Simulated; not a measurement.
# K_Cd (+1) in a 72-atom cell of CdS (P6_3mc)

Aim: the structure, spin and electronic states of K_Cd in CdS (P6_3mc) with charge +1. The model is a cell of 72 host atoms with 1 Cd taken out and 1 K put in.

Method: plane-wave PAW DFT, r2SCAN and PBEsol; relaxation and single points of a defect supercell at fixed charge in a uniform background.

## 1. Set-up

The cell holds 72 atoms: 35 Cd, 36 S and 1 K. Cell: a = 12.492 Å, b = 12.492 Å, c = 13.535 Å, α = 90.0°, β = 90.0°, γ = 120.0°. It derives from CdS (space group P6_3mc). Nearest the centre at fractional (0.444, 0.556, 0.500): K38 at 0.00 Å, S11 at 2.54 Å, S43 at 2.54 Å, S35 at 2.54 Å, S40 at 2.55 Å, Cd9 at 4.15 Å, Cd13 at 4.15 Å, Cd41 at 4.15 Å. The cell carries charge +1.

As a file:

```xyz
72
Lattice="12.4917 0.0000 0.0000 -6.2458 10.8181 0.0000 0.0000 0.0000 13.5350" Properties=species:S:1:pos:R:3 pbc="T T T"
Cd    2.0819    1.2020    3.3845
Cd    0.0000    2.4040    0.0007
S     2.0819    1.2020    5.9344
S     0.0000    2.4040    2.5506
Cd    2.0819    1.2020   10.1520
Cd    0.0000    2.4040    6.7682
S     2.0819    1.2020   12.7019
S     0.0000    2.4040    9.3181
Cd    0.0000    4.8080    3.3845
Cd   -2.0819    6.0101    0.0007
S     0.0000    4.8080    5.9344
S    -2.0819    6.0101    2.5506
Cd    0.0000    4.8080   10.1520
Cd   -2.0819    6.0101    6.7682
S     0.0000    4.8080   12.7019
S    -2.0819    6.0101    9.3181
Cd   -2.0819    8.4141    3.3845
Cd   -4.1639    9.6161    0.0007
S    -2.0819    8.4141    5.9344
S    -4.1639    9.6161    2.5506
Cd   -2.0819    8.4141   10.1520
Cd   -4.1639    9.6161    6.7682
S    -2.0819    8.4141   12.7019
S    -4.1639    9.6161    9.3181
Cd    6.2458    1.2020    3.3845
Cd    4.1639    2.4040    0.0007
S     6.2458    1.2020    5.9344
S     4.1639    2.4040    2.5506
Cd    6.2458    1.2020   10.1520
Cd    4.1639    2.4040    6.7682
S     6.2458    1.2020   12.7019
S     4.1639    2.4040    9.3181
Cd    4.1639    4.8080    3.3845
Cd    2.0819    6.0101    0.0007
S     4.1639    4.8080    5.9344
S     2.0819    6.0101    2.5506
Cd    4.1639    4.8080   10.1520
K     2.0819    6.0101    6.7682
S     4.1639    4.8080   12.7019
S     2.0819    6.0101    9.3181
Cd    2.0819    8.4141    3.3845
Cd    0.0000    9.6161    0.0007
S     2.0819    8.4141    5.9344
S     0.0000    9.6161    2.5506
Cd    2.0819    8.4141   10.1520
Cd    0.0000    9.6161    6.7682
S     2.0819    8.4141   12.7019
S     0.0000    9.6161    9.3181
Cd   10.4097    1.2020    3.3845
Cd    8.3278    2.4040    0.0007
S    10.4097    1.2020    5.9344
S     8.3278    2.4040    2.5506
Cd   10.4097    1.2020   10.1520
Cd    8.3278    2.4040    6.7682
S    10.4097    1.2020   12.7019
S     8.3278    2.4040    9.3181
Cd    8.3278    4.8080    3.3845
Cd    6.2458    6.0101    0.0007
S     8.3278    4.8080    5.9344
S     6.2458    6.0101    2.5506
Cd    8.3278    4.8080   10.1520
Cd    6.2458    6.0101    6.7682
S     8.3278    4.8080   12.7019
S     6.2458    6.0101    9.3181
Cd    6.2458    8.4141    3.3845
Cd    4.1639    9.6161    0.0007
S     6.2458    8.4141    5.9344
S     4.1639    9.6161    2.5506
Cd    6.2458    8.4141   10.1520
Cd    4.1639    9.6161    6.7682
S     6.2458    8.4141   12.7019
S     4.1639    9.6161    9.3181
```

Screening for the image-charge correction: ε∞ = (6.29, 6.29, 6.38), ε0 = (9.82, 9.82, 10.49), computed on the host (DFPT, PBEsol, on the r2SCAN cell), and a cell off the functional's own equilibrium shifts the ionic part.

The cell's shortest repeat is 12.5 Å.

## 2. Geometry, r2SCAN

Random displacements of about 0.05 Å break the site symmetry at the start, so that the relaxation can reach a distorted minimum if there is one. Forces are taken at one point at (¼, ¼, ¼). The cell holds 1 electron fewer than the neutral one, with a uniform background that keeps it neutral on the whole.

A first try with fixed occupations did not converge (60 cycles in all, 4.6 s). This run has a Fermi–Dirac width of 0.01 eV.

qp1.relax_smeared/input.yaml reads:

```yaml
crystal:
  lattice:
    - [4.16389211, -3.0e-08, 0.0]
    - [-2.08194603, 3.60603636, 0.0]
    - [0.0, 0.0, 6.76750658]
  atoms:
    - { symbol: Cd, position: [0.66666667, 0.33333333, 0.50010523] }
    - { symbol: Cd, position: [0.33333333, 0.66666667, 0.00010523] }
    - { symbol: S, position: [0.66666667, 0.33333333, 0.87689477] }
    - { symbol: S, position: [0.33333333, 0.66666667, 0.37689477] }
  supercell: [3, 3, 2]
  defects: [{ substitution: { at: 37, symbol: K } }]
total_charge: 1
basis:
  ecutwfc: 500
  xc_grid: 2
hamiltonian:
  xc: r2scan
  pseudopotentials: { kind: paw, paw: { folder: soft_1 } }
kpoints:
  mp_grid: { grid: [1, 1, 1], shift: [0.25, 0.25, 0.25] }
scf:
  occupations: { method: fermi_dirac, width: 0.01 }
  max_iter: 60
output:
  forces: true
  charged_corrections: { epsilon: [6.29, 6.29, 6.38], static_epsilon: [9.82, 9.82, 10.49] }
relax:
  f_tol: 0.02
  max_steps: 80
  random_displacement: { amplitude: 0.05, seed: 3813 }
checkpoint:
  write: "../qp1.relax_smeared.run"
  compress: false
  write_wavefunctions: true
  write_every: 100000
```

On the command line:

```
$ dft run input.yaml --threads 10 --pin off --max-ram 37683MiB --backend cuda --events-out ev --progress --plain --runs-dir out
```

Numbers of over 12 decimals in the logs are rounded to 6 here.

What it wrote:

```text
[... repeated set-up lines and file paths are left out, and long positions are rounded to six places ...]
Engine: dft, x86_64-unknown-linux-gnu
Pseudopotentials: kind: paw
Pseudopotential: Cd, paw, valence charge 20, recommended cutoff 500 eV (meta_gga), soft_1/Cd.paw
Pseudopotential: S, paw, valence charge 6, recommended cutoff 500 eV (meta_gga), soft_1/S.paw
Pseudopotential: K, paw, valence charge 9, recommended cutoff 500 eV (meta_gga), soft_1/K.paw
Functional definition: r2SCAN
  parameter k0 = 0.174
  parameter k1 = 0.065
  parameter a1 = 4.9479
  exchange = r2scan_x(k0 = k0, k1 = k1, a1 = a1)
  correlation = r2scan_c
device memory: the entry about to start is reckoned to put 8.5 GiB on a device that reports 78.6 GiB free
GPU FFT provider: cuFFT
GPU libraries: cuBLAS 13.8.2, cuFFT 12.4.0, cuSOLVER 12.3.4
Crystal: 72 atoms, lattice volume = 1829.072 Å³
Basis set: ecut = 500 eV, 46549 PW (Γ), exchange–correlation on 192×192×200 points (8 copies of the dense FFT grid, shifted against one another)
Bands: 555, of which v1, the nominal top of the filled ones, is band 462 counted from 1 (461 counted from 0)
Symmetry: 1 space group operations
k-points: 1
Non-local potential: Cd, projectors of the file, l = 0: 3, l = 1: 2, l = 2: 2, l = 3: 1
Non-local potential: S, projectors of the file, l = 0: 2, l = 1: 2, l = 2: 1
Non-local potential: K, projectors of the file, l = 0: 3, l = 1: 2, l = 2: 2
PAW form: soft (Blöchl's): semilocal exchange-correlation on the pseudo side does not see the compensation charge
PAW frozen core: Cd, regenerated for the run's functional (the file was generated under x = pbe(κ = 0.804, μ = 0.219515), c = pbe(β = 0.066725))
PAW frozen core: S, regenerated for the run's functional (the file was generated under x = pbe(κ = 0.804, μ = 0.219515), c = pbe(β = 0.066725))
PAW frozen core: K, regenerated for the run's functional (the file was generated under x = pbe(κ = 0.804, μ = 0.219515), c = pbe(β = 0.066725))
PAW one-centre angular grid: Cd, 590 points (default); XC on 160 Gauss nodes
PAW one-centre angular grid: S, 302 points (default); XC on 160 Gauss nodes
PAW one-centre angular grid: K, 302 points (default); XC on 160 Gauss nodes
Initial density: superposition of atomic densities (chi_scale 0.1, normalization cell, long waves kept (reshape's long-wave potential 0.11 eV rms))
Initial wavefunctions: pseudopotential atomic-orbital guess
GPU buffer pool allocated for 921600 grid points (all kernels)
GPU transforms: local potential and band sums: pruned to the plane-wave sphere, on 96×96×100
Functional: x = r2scan, c = r2scan; τ floored in thin density (d = 2e-4 eV/Å³)
iter 1 solved again at ethr=2.84e-3 eV; its pass at ethr=3.10e-3 eV (dr2=2.62e1 eV) is discarded
SCF iter   1: F=—  HF=-323605.136169 eV  |F-HF|=—  |Δ(HF+E_count)|=         —  Δρ=3.43e-2  dr2=2.62e1  dr2_τ=6.11e-1  ethr=2.84e-3  ⟨swp⟩=3.0  Hψ=2726  notcnv=0
preconditioner: auto → LDOS  [insulator: Δε(μ)=0.064 eV  Ē_g=12.227 eV  σ=0.010 eV  W_gap=0.92  n_scr=442 (ndim 8)  ℏωp=22.0 eV  f_vac=0.076  D(μ)=14.77/eV (n_scr^D=58)  ε∞_Penn≈4.2  β→1.0]
SCF iter   2: F=—  HF=-323608.756256 eV  |F-HF|=—  |Δ(HF+E_count)|=    3.62e0  Δρ=2.79e-2  dr2=2.58e1  dr2_τ=7.89e-1  ethr=2.83e-3  ⟨swp⟩=3.0  Hψ=1757  notcnv=0  defer=88
SCF iter   3: F=—  HF=-323602.089883 eV  |F-HF|=—  |Δ(HF+E_count)|=    6.67e0  Δρ=8.86e-3  dr2=2.39e0  dr2_τ=7.20e-2  ethr=2.79e-3  ⟨swp⟩=3.0  Hψ=970  notcnv=0  defer=88
SCF iter   4: F=—  HF=-323602.162556 eV  |F-HF|=—  |Δ(HF+E_count)|=   7.27e-2  Δρ=5.26e-3  dr2=1.04e0  dr2_τ=3.61e-2  ethr=2.59e-4  ⟨swp⟩=2.0  Hψ=965  notcnv=0  defer=88
SCF iter   5: F=—  HF=-323602.134507 eV  |F-HF|=—  |Δ(HF+E_count)|=   2.80e-2  Δρ=3.21e-3  dr2=4.64e-1  dr2_τ=9.18e-3  ethr=1.12e-4  ⟨swp⟩=3.0  Hψ=794  notcnv=0  defer=88
SCF iter   6: F=—  HF=-323602.115288 eV  |F-HF|=—  |Δ(HF+E_count)|=   1.92e-2  Δρ=2.27e-3  dr2=3.18e-1  dr2_τ=3.85e-3  ethr=5.03e-5  ⟨swp⟩=2.0  Hψ=514  notcnv=0  defer=88
SCF iter   7: F=—  HF=-323602.112662 eV  |F-HF|=—  |Δ(HF+E_count)|=   2.63e-3  Δρ=1.34e-3  dr2=1.05e-1  dr2_τ=1.67e-3  ethr=3.44e-5  ⟨swp⟩=2.0  Hψ=484  notcnv=0  defer=88
SCF iter   8: F=—  HF=-323602.117782 eV  |F-HF|=—  |Δ(HF+E_count)|=   5.12e-3  Δρ=1.20e-3  dr2=8.35e-2  dr2_τ=1.22e-3  ethr=1.14e-5  ⟨swp⟩=2.0  Hψ=756  notcnv=0  defer=88
SCF iter   9: F=—  HF=-323602.125279 eV  |F-HF|=—  |Δ(HF+E_count)|=   7.50e-3  Δρ=5.46e-4  dr2=1.80e-2  dr2_τ=3.89e-4  ethr=9.04e-6  ⟨swp⟩=2.0  Hψ=484  notcnv=0  defer=88
SCF iter  10: F=—  HF=-323602.072273 eV  |F-HF|=—  |Δ(HF+E_count)|=   5.30e-2  Δρ=2.90e-4  dr2=5.11e-3  dr2_τ=2.88e-5  ethr=1.95e-6  ⟨swp⟩=1.0  Hψ=467  notcnv=0  defer=88
SCF iter  11: F=—  HF=-323602.097986 eV  |F-HF|=—  |Δ(HF+E_count)|=   2.57e-2  Δρ=4.00e-4  dr2=9.98e-3  dr2_τ=1.33e-4  ethr=5.53e-7  ⟨swp⟩=2.0  Hψ=839  notcnv=0  defer=88
SCF iter  12: F=—  HF=-323602.097692 eV  |F-HF|=—  |Δ(HF+E_count)|=   2.94e-4  Δρ=1.69e-4  dr2=1.66e-3  dr2_τ=3.57e-6  ethr=5.53e-7  ⟨swp⟩=1.0  Hψ=467  notcnv=0  defer=88
SCF iter  13: F=—  HF=-323602.097639 eV  |F-HF|=—  |Δ(HF+E_count)|=   5.29e-5  Δρ=1.79e-5  dr2=1.64e-5  dr2_τ=2.76e-7  ethr=1.80e-7  ⟨swp⟩=1.0  Hψ=467  notcnv=0  defer=88
SCF iter  14: F=-323602.097636 eV  HF=-323602.097640 eV  |F-HF|=3.70e-6  |Δ(HF+E_count)|=   1.15e-6  Δρ=1.00e-5  dr2=4.82e-6  dr2_τ=8.15e-8  ethr=1.08e-9  ⟨swp⟩=4.0  Hψ=1665  notcnv=0
SCF 1 converged in 14 iterations: F = -323602.097636 eV  dr2 = 4.82e-6
  greatest PAW one-centre occupation: 1.002 electrons in one spin orbital (limit 2), on the Cd atom at site 32 (counted from 0), in its partial waves of l = 0
relax step   1: F+E_penalty+E_count = -323602.09763638 eV  Δ(F+E_penalty+E_count) = +0.000e0 eV  max|allowed force component| = 2.266e0 eV/Å  Δτ_max = 0.0000 Å  (14 SCF iters, dr2 threshold 1.00e-5 eV, accepted)
[... the SCF cycles and remarks between the steps are left out from here to the last step ...]
relax step   2: F+E_penalty+E_count = -323603.62413289 eV  Δ(F+E_penalty+E_count) = -1.526e0 eV  max|allowed force component| = 7.180e-1 eV/Å  Δτ_max = 0.1949 Å  (9 SCF iters, dr2 threshold 1.00e-4 eV, accepted)
relax step   3: F+E_penalty+E_count = -323603.96263692 eV  Δ(F+E_penalty+E_count) = -3.385e-1 eV  max|allowed force component| = 9.676e-2 eV/Å  Δτ_max = 0.1457 Å  (9 SCF iters, dr2 threshold 3.22e-5 eV, accepted)
relax step   4: F+E_penalty+E_count = -323603.92840494 eV  Δ(F+E_penalty+E_count) = +3.423e-2 eV  max|allowed force component| = 1.043e-1 eV/Å  Δτ_max = 0.1590 Å  (12 SCF iters, dr2 threshold 5.85e-7 eV, rejected (line search))
relax step   5: F+E_penalty+E_count = -323603.99150324 eV  Δ(F+E_penalty+E_count) = -2.887e-2 eV  max|allowed force component| = 3.669e-2 eV/Å  Δτ_max = 0.0795 Å  (14 SCF iters, accepted)
relax step   6: F+E_penalty+E_count = -323603.99962094 eV  Δ(F+E_penalty+E_count) = -8.118e-3 eV  max|allowed force component| = 5.147e-2 eV/Å  Δτ_max = 0.1000 Å  (13 SCF iters, accepted)
relax step   7: F+E_penalty+E_count = -323604.00419891 eV  Δ(F+E_penalty+E_count) = -4.578e-3 eV  max|allowed force component| = 6.094e-2 eV/Å  Δτ_max = 0.1474 Å  (12 SCF iters, accepted)
relax step   8: F+E_penalty+E_count = -323604.00609779 eV  Δ(F+E_penalty+E_count) = -1.899e-3 eV  max|allowed force component| = 3.112e-2 eV/Å  Δτ_max = 0.0300 Å  (8 SCF iters, dr2 threshold 3.71e-6 eV, accepted)
relax step   9: F+E_penalty+E_count = -323604.00618199 eV  Δ(F+E_penalty+E_count) = -8.420e-5 eV  max|allowed force component| = 2.154e-2 eV/Å  Δτ_max = 0.0092 Å  (8 SCF iters, accepted)
SCF iter   1: F=—  HF=-323603.980626 eV  |F-HF|=—  |Δ(HF+E_count)|=         —  Δρ=7.07e-5  dr2=6.96e-5  dr2_τ=1.61e-3  ethr=8.65e-8  ⟨swp⟩=5.0  Hψ=1435  notcnv=0  defer=88
SCF iter   2: F=—  HF=-323604.006298 eV  |F-HF|=—  |Δ(HF+E_count)|=   2.57e-2  Δρ=4.82e-5  dr2=8.51e-5  dr2_τ=2.71e-6  ethr=7.53e-9  ⟨swp⟩=3.0  Hψ=1102  notcnv=0  defer=88
SCF iter   3: F=—  HF=-323604.006273 eV  |F-HF|=—  |Δ(HF+E_count)|=   2.49e-5  Δρ=1.46e-5  dr2=3.10e-6  dr2_τ=9.04e-8  ethr=7.53e-9  ⟨swp⟩=2.0  Hψ=870  notcnv=0  defer=88
SCF iter   4: F=—  HF=-323604.006273 eV  |F-HF|=—  |Δ(HF+E_count)|=   3.08e-7  Δρ=6.17e-6  dr2=1.67e-6  dr2_τ=5.06e-8  ethr=3.35e-10  ⟨swp⟩=2.0  Hψ=929  notcnv=0  defer=88
SCF iter   5: F=—  HF=-323604.006273 eV  |F-HF|=—  |Δ(HF+E_count)|=   3.78e-7  Δρ=2.22e-6  dr2=2.41e-7  dr2_τ=6.48e-9  ethr=1.81e-10  ⟨swp⟩=2.0  Hψ=779  notcnv=0  defer=88
SCF iter   6: F=-323604.006273 eV  HF=-323604.006273 eV  |F-HF|=5.34e-8  |Δ(HF+E_count)|=   4.97e-8  Δρ=9.06e-7  dr2=6.06e-8  dr2_τ=3.22e-10  ethr=1.08e-11  ⟨swp⟩=4.0  Hψ=1711  notcnv=0
SCF 10 converged in 6 iterations: F = -323604.006273 eV  dr2 = 6.06e-8
relax step  10: F+E_penalty+E_count = -323604.00627285 eV  Δ(F+E_penalty+E_count) = -9.086e-5 eV  max|allowed force component| = 1.152e-3 eV/Å  Δτ_max = 0.0038 Å  (6 SCF iters, accepted)
NSCF: frozen V_eff on 1 k-points
the band table was solved once a step of the walk had ended and its energy, with any forces and stress, was formed, with the checks that follow a solve (2493 applications of the Hamiltonian). They found nothing against the state; [...]
iter 1 solved again at ethr=6.51e-12 eV; its pass at ethr=3.10e-3 eV (dr2=6.02e-8 eV) is discarded
SCF iter   1: F=—  HF=-323604.006273 eV  |F-HF|=—  |Δ(HF+E_count)|=         —  Δρ=9.06e-7  dr2=6.06e-8  dr2_τ=3.22e-10  ethr=6.51e-12  ⟨swp⟩=2.0  Hψ=2004  notcnv=0
SCF iter   2: F=-323604.006273 eV  HF=-323604.006273 eV  |F-HF|=2.53e-8  |Δ(HF+E_count)|=   4.60e-9  Δρ=6.58e-7  dr2=2.85e-8  dr2_τ=1.78e-10  ethr=6.51e-12  ⟨swp⟩=3.0  Hψ=1304  notcnv=0
SCF 11 converged in 2 iterations: F = -323604.006273 eV  dr2 = 2.85e-8
NSCF: frozen V_eff on 1 k-points
the band table was solved once a step of the walk had ended and its energy, with any forces and stress, was formed, with the checks that follow a solve (2035 applications of the Hamiltonian). They found nothing against the state; [...]
SCF converged after 2 iterations
Free energy (F): -323604.006273 eV
Harris-Foulkes:  -323604.006273 eV  (|F-HF|=2.53e-8)
Internal energy: -323603.998394 eV  (E = F + TS)
E sigma→0 (E₀):  -323604.002334 eV
Entropy (-TS):   -0.007878 eV (-0.109 meV/atom)
Fermi energy:    6.045074 eV
--- Per-component energies (eV) ---
  E_band       = -19079.907014
  E_kinetic    = 19447.985819
  E_local      = -145216.116289  (includes V_loc(G=0)·N_el)
  E_nonlocal   = 5498.671362
  E_hartree    = 66062.998276
  E_xc         = -8343.392497
  E_vxc        = -10954.696984  (∫ρ·V_xc dr)
  E_paw        = -167263.802539  (= ΣΔE_a)
  E_vpaw       = -20664.281037  (= ΣTr[D̂ρ^β])
  E_aug_tail   = 0.000338  (compensation charges beyond the density's cutoff)
  E_vtau       = 682.530501  (kinetic-family band-sum trace: ∫τ·v_τ [+ j·A + Jᵃ·Aᵃ] dr)
  E_ewald      = -93766.428310
  E_core_change = -23.914553  (= ΣΔE_core)
  E_smearing   = -0.007878  (= −TS)
  E_closure    = 0.000000  (closes the sum)
  E_deformation_potential = 12.476825  (in the stress; not in F)
  Σ components = -323604.006273   (vs F -323604.006273, Δ=0.00e0)
--- Forces (eV/Å), atoms counted from 1 ---
  atom   1  Cd    -0.00005335     0.00009277    -0.00020158
  atom   2  Cd     0.00012047    -0.00017591    -0.00037514
  [... 6 atoms left out ...]
  atom   9  Cd    -0.00010183     0.00006194     0.00002619
  [... 1 atom left out ...]
  atom  11  S     -0.00034086     0.00019016     0.00020297
  [... 1 atom left out ...]
  atom  13  Cd    -0.00042801     0.00015364    -0.00030122
  [... 21 atoms left out ...]
  atom  35  S     -0.00010236    -0.00003911    -0.00016164
  [... 1 atom left out ...]
  atom  37  Cd     0.00010935     0.00001209    -0.00000809
  atom  38  K     -0.00008144     0.00004543     0.00013897
  [... 1 atom left out ...]
  atom  40  S      0.00021303    -0.00018287     0.00034360
  atom  41  Cd    -0.00003789     0.00030945     0.00005470
  [... 1 atom left out ...]
  atom  43  S     -0.00030022     0.00019673    -0.00000972
  [... 1 atom left out ...]
  atom  45  Cd    -0.00024571     0.00028234    -0.00026623
  [... 27 atoms left out ...]
  max |Σ_I F_I| component: 1.43e-2 eV/Å
--- Charged-cell corrections in eV (Makov–Payne, q = +1.000 e, ε = [9.820, 9.820, 10.490]) ---
  F (periodic)     = -323604.006273  (uncorrected; the corrections below are reported, never added to it)
  E_corr1          = +0.166944  (monopole, q²α_M/2ε̄L, of the cell on which ε is isotropic)
  F Makov-Payne    = -323603.839329  (F + E_corr1; no measured alignment; for a localised charge, not one spread in a band: unchecked)
  no potential alignment in this run, which stands beside a crystal: run the host's input off dft write-host-input, and read the two finished runs by dft place-levels (neither reads a slab, a wire or a sheet, whose cell leaves a vacuum)
--- Band table (eV) ---
  k-point 0: bands = ["-97.8889", "-97.8815", "-97.8804", "-97.8610", [... 547 left out ...] "13.7147", "13.7427", "13.7819", "13.7943"]
--- Relaxed structure (10 steps of the walk, 9 accepted, 0 SCFs on fresh bases) ---
  F+E_penalty+E_count = -323604.00627285 eV   max|allowed force component| = 1.152e-3 eV/Å
  atoms:
    - { symbol: Cd, position: [0.222331, 0.111339, 0.250732] }
    - { symbol: Cd, position: [0.109579, 0.222008, -0.001882] }
    [... 6 atoms left out ...]
    - { symbol: Cd, position: [0.216665, 0.441092, 0.244894] }
    [... 1 atom left out ...]
    - { symbol: S, position: [0.185786, 0.430223, 0.428874] }
    [... 1 atom left out ...]
    - { symbol: Cd, position: [0.228008, 0.447155, 0.754115] }
    [... 21 atoms left out ...]
    - { symbol: S, position: [0.580443, 0.419172, 0.426840] }
    [... 1 atom left out ...]
    - { symbol: Cd, position: [0.554057, 0.446527, 0.754272] }
    - { symbol: K, position: [0.449846, 0.551339, 0.472874] }
    [... 1 atom left out ...]
    - { symbol: S, position: [0.445437, 0.555864, 0.693614] }
    - { symbol: Cd, position: [0.559746, 0.784617, 0.244923] }
    [... 1 atom left out ...]
    - { symbol: S, position: [0.571012, 0.815578, 0.429097] }
    [... 1 atom left out ...]
    - { symbol: Cd, position: [0.553988, 0.773182, 0.754252] }
    [... 27 atoms left out ...]
```

It took 21 s on 1 × NVIDIA H100 80GB HBM3 with 10 threads of AMD EPYC 7R13 (Zen 3), shared host; peak memory 3 GiB; 37 s of CPU time.

Step by step:

```
step  energy less that of the first step (eV)  largest force component (eV/Å)
   1                                   0.0000                          2.2663
   2                                  -1.5265                          0.7180
   3                                  -1.8650                          0.0968
   4                                  -1.8308                          0.1043
   5                                  -1.8939                          0.0367
   6                                  -1.9020                          0.0515
   7                                  -1.9066                          0.0609
   8                                  -1.9085                          0.0311
   9                                  -1.9085                          0.0215
  10                                  -1.9086                          0.0012
```

Relaxation step 4 was tried and not accepted.

The atoms that moved most (Å, from the sites as typed, ahead of the random displacement, the mean shift of all atoms taken out):

```
atom      dx      dy      dz  length
 S35   0.467  -0.278  -0.160   0.567
 S43  -0.044   0.404  -0.129   0.427
 S11  -0.368  -0.159  -0.132   0.422
 K38   0.092  -0.050  -0.371   0.385
Cd33   0.109  -0.064  -0.100   0.161
 S36   0.031  -0.014   0.117   0.121
Cd14  -0.037   0.066   0.084   0.113
Cd30  -0.001  -0.080   0.076   0.110
```

The largest force component ends at 0.0012 eV/Å, within the tolerance of 0.02 eV/Å. The energy fell by 1.91 eV, counted from the randomly displaced start.

Neighbours of K38 at the end:

```
atom  distance (Å)
 S35         2.910
 S11         2.921
 S43         2.923
 S40         2.989
 S36         3.731
Cd33         3.947
 Cd9         3.986
Cd41         3.987
```

[end of part 1 of 2]

[Logs are printed without paths, hosts, clocks, repeated set-up lines and the standing remarks that a program may print on its own settings, such as how far it seeks lower states.]

[Hosts, paths, dates, database ids (printed as entryN), source tags and the programs' standing remarks are cut or masked in the printed files.]

[A defect's name tells the site on which it was built; relaxed atoms can leave that site.]

[For some hosts the program warned that the k-mesh of the response run may be too coarse for force constants and the static dielectric constant; such warnings are not shown here.]
